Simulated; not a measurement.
# Optical spectrum of BeI2 (model structure), level by level

Settings are changed, step by step, from a base run on BeI2 (model structure). The structure is a model built here, which may or may not match a known phase.

Method: DFT, PBE, plane-wave PAW, default files, scalar-relativistic, independent-particle optical response without local fields.

Most raw output is cut from this account.

## Step 1: The starting structure

The cell holds 3 atoms: 2 I and 1 Be. Its edges and angles: a = 3.740 Å, b = 3.740 Å, c = 30.015 Å, α = 90.0°, β = 90.0°, γ = 120.0°. All Mg replaced by Be in a single layer of MgI2. Vacuum lies along c. The height across the vacuum is the one that the program set for its solve, not the one typed.

## Step 2: Relaxation

The structure was built or cut out here, so it is relaxed before any spectrum is computed.

This step: DFT, PBE, plane-wave PAW, default files, scalar-relativistic, relaxation.

input.yaml

```yaml
crystal:
  lattice:
    - [3.73983294, 0.0, 0.0]
    - [-1.86991647, 3.23879033, 0.0]
    - [0.0, 0.0, 19.44]
  atoms:
    - { symbol: I, position: [0.0, 0.0, 0.57992526] }
    - { symbol: I, position: [0.66666667, 0.33333333, 0.42007474] }
    - { symbol: Be, position: [0.33333333, 0.66666667, 0.5] }
  periodic: [true, true, false]
kpoints:
  mp_grid: { grid: [8, 8, 1] }
scf:
  occupations: { method: fermi_dirac, width: 0.05 }
hamiltonian:
  xc: pbe
  pseudopotentials: { kind: paw }
output:
  forces: true
  stress: true
relax:
  f_tol: 0.02
  max_steps: 50
  cell: {}
```

Command:

```bash
dft run input.yaml --threads 4 --pin off --max-ram 8192MiB --backend cpu --events-out ev --progress --plain --runs-dir out
```

Run time: 10 s. Hardware: 4 threads of Arm Neoverse V2, shared host; peak memory 0.64 GiB.

With the open boundary the program solves in a cell lengthened to 30.0 Å along the normal; volumes below are of that cell.

Step by step:

```tsv
step	energy less that of the first step (eV)	largest force component (eV/Å)	volume (Å³)
1	0.0000	0.1822	363.56
2	0.1543	1.4041	386.51
3	-0.0367	0.1383	374.35
4	-0.0480	0.0390	380.99
5	-0.0497	0.0013	384.93
6*	-0.0502	0.0013	384.93
```

Relaxation steps marked * repeat the geometry before them on a plane-wave basis chosen anew for their cell, so energy and pressure can jump there. Relaxation step 2 was tried and not accepted.

Forces are held to the 12 operations that the run works with; a distortion that breaks them can't arise in this run.

```tsv
cell as run	before	after	change
a (Å)	3.740	3.848	+2.9 %
b (Å)	3.740	3.848	+2.9 %
```

The atoms that moved most (Å, along periodic axes as changes of fractional coordinates times the final cell, across vacuum about the mean position):

```tsv
atom	dx	dy	dz	length
I1	0.000	0.000	-0.040	0.040
I2	0.000	0.000	0.040	0.040
```

The relaxed structure:

```cif
data_structure
_symmetry_space_group_name_H-M 'P 1'
_symmetry_Int_Tables_number 1
_cell_length_a 3.8482
_cell_length_b 3.8482
_cell_length_c 30.0150
_cell_angle_alpha 90.000
_cell_angle_beta 90.000
_cell_angle_gamma 120.000
_cell_volume 384.93
loop_
_atom_site_label
_atom_site_type_symbol
_atom_site_fract_x
_atom_site_fract_y
_atom_site_fract_z
_atom_site_occupancy
I1 I 0.00000 0.00000 0.37426 1
I2 I 0.66667 0.33333 0.27342 1
Be3 Be 0.33333 0.66667 0.32384 1
```

The relaxation ends with a largest force component of 0.0013 eV/Å.

## Step 3: Spectrum

The spectrum is a sum over vertical transitions between filled and empty bands at the fixed density, so many empty bands are needed.

This step: DFT, PBE, plane-wave PAW, default files, scalar-relativistic, independent-particle optical response without local fields.

input.yaml

```yaml
crystal:
  lattice:
    - [3.8481750581, 0.0, 0.0]
    - [-1.924087529, 3.3326173585, 0.0]
    - [0.0, 0.0, 18.03]
  atoms:
    - { symbol: I, position: [0.0, 0.0, 0.5839331764] }
    - { symbol: I, position: [0.6666666667, 0.3333333333, 0.4160668236] }
    - { symbol: Be, position: [0.3333333333, 0.6666666667, 0.5] }
kpoints:
  mp_grid: { grid: [8, 8, 1] }
scf:
  occupations: { method: fixed }
hamiltonian:
  xc: pbe
  pseudopotentials: { kind: paw }
output:
  optics:
    e_range: [0, 20]
    de: 0.05
    sigma: 0.1
    nscf_kmesh: { grid: [15, 15, 1] }
    bands: { spectra_wanted_up_to: 20 }
```

Wall time 33 s (4 threads); peak memory 1.4 GiB.

Read-outs, printed or worked out from the files:

| Item | Value |
| --- | --- |
| static polarisability along x | 3.026 Å |
| onset (0.5 % absorbance, or the direct gap if higher) | 3.151 eV |
| strongest absorbance peak | 5.235 eV |
| peak absorbance | 25.80 % |
| least direct gap on the mesh | 2.997 eV |
| bands summed | 91 |
| spectra valid up to | 25.90 eV |
| program's estimate of the k-sum error in Im epsilon | 0.05 % |
| electrons in the f-sum | 25.99 |

The absorbance of the free sheet, E ∥ x or y has structure finer than the step of the table below, so its rows give means over 1 eV, whole bins alone (the curve runs from 0 to 20 eV). Peaks (eV: height): 4.8: 24.6, 5.2: 25.7, 6.5: 21.0, 9.0: 13.2, 10.5: 9.41.

The absorbance of the free sheet, E ∥ x or y by photon energy; means over each step:

```tsv
photon energy (eV)	absorbance of the free sheet, E ∥ x or y (%)
2	0
3	0.384
4	4.50
5	21.5
6	18.0
7	13.5
8	8.62
9	9.93
10	7.03
11	7.42
12	5.44
13	4.08
14	3.44
15	3.02
16	2.53
17	2.44
18	1.97
19	1.51
```

## Step 4: Spin-orbit coupling

Does spin-orbit coupling matter here? It needs spinor wave functions, so it costs several times more.

This step: DFT, PBE, plane-wave PAW, default files, with spin-orbit coupling, independent-particle optical response without local fields.

input.yaml, as its differences from that of step 3:

```diff
@@ -15,3 +15,6 @@
   xc: pbe
-  pseudopotentials: { kind: paw }
+  pseudopotentials: { kind: paw_fr }
+magnetization:
+  noncollinear: true
+  spin_orbit: true
 output:
```

Run time: 6.6 min. Hardware: 4 threads; peak memory 2.5 GiB; 23 min of CPU time.

This step gave:

- static polarisability along x: 3.052 Å
- onset (0.5 % absorbance, or the direct gap if higher): 3.064 eV
- strongest absorbance peak: 5.065 eV
- peak absorbance: 24.18 %
- least direct gap on the mesh: 2.825 eV
- bands summed: 182
- spectra valid up to: 25.64 eV
- program's estimate of the k-sum error in Im epsilon: 0.11 %
- electrons in the f-sum: 25.96

The absorbance of the free sheet has structure finer than the step of the table below, so its rows give means over 0.5 eV, whole bins alone (the curve runs from 0 to 20 eV). Peaks (eV: height): base run 4.80: 24.6, 5.25: 25.7, 6.55: 21.0, 9.00: 13.2, 10.50: 9.41; spin-orbit coupling 5.05: 24.1, 6.70: 18.1, 8.95: 11.3.

The runs together. Absorbance of the free sheet against photon energy; means over each step:

```tsv
photon energy (eV)	base run (%)	spin-orbit coupling (%)
2.5	0	0.00140
3.0	0.225	0.382
3.5	1.52	1.22
4.0	3.31	5.54
4.5	14.6	16.2
5.0	21.8	21.2
5.5	20.7	18.5
6.0	17.3	17.5
6.5	18.9	16.8
7.0	12.1	13.6
7.5	10.2	10.6
8.0	7.81	8.35
8.5	8.88	8.81
9.0	11.2	10.1
9.5	7.55	7.95
10.0	6.60	7.23
10.5	8.36	8.06
11.0	7.32	7.16
11.5	5.76	6.06
12.0	5.23	5.30
12.5	5.33	5.07
13.0	4.02	4.18
13.5	3.65	3.76
14.0	3.38	3.56
14.5	3.24	3.20
15.0	2.95	2.94
15.5	2.83	2.92
16.0	2.53	2.53
16.5	2.39	2.47
17.0	2.48	2.44
17.5	2.25	2.35
18.0	2.07	2.09
18.5	1.62	1.64
19.0	1.49	1.57
19.5	1.55	1.56
```

The static polarisability goes from 3.03 to 3.05 Å, the least direct gap goes from 3.00 to 2.83 eV, the onset goes from 3.15 to 3.06 eV and the strongest peak goes from 5.23 to 5.06 eV, at 12 times the base run's time.

## Step 5: Results

* static polarisability along x: 3.03 Å
* onset (0.5 % absorbance, or the direct gap if higher): 3.15 eV
* strongest absorbance peak: 5.23 eV
* peak absorbance: 25.8 %

What this shows: The static polarisability changes by under 1 % in “spin-orbit coupling”. In the base run the highest peak of the absorbance is 25.8 % of normally incident light, at 5.23 eV (E ∥ x, up to 20 eV). Excitons and phonon-assisted transitions are missing, and so are local fields; PBE gaps are as a rule too small, which pulls the onset down and the polarisability up. In the base run ε includes the program's bounded estimate of what the bands above those summed add. Spin-orbit coupling is left out of the base run although heavy atoms are present. In the base run the cell is 18.0 Å high, and the in-plane polarisability is (ε − 1) times that height over 4π; a run in another cell uses its own height.

[Logs are printed without paths, hosts, clocks, repeated set-up lines and the standing remarks that a program may print on its own settings, such as how far it seeks lower states.]

[Hosts, paths, dates, database ids (printed as entryN), source tags and the programs' standing remarks are cut or masked in the printed files.]
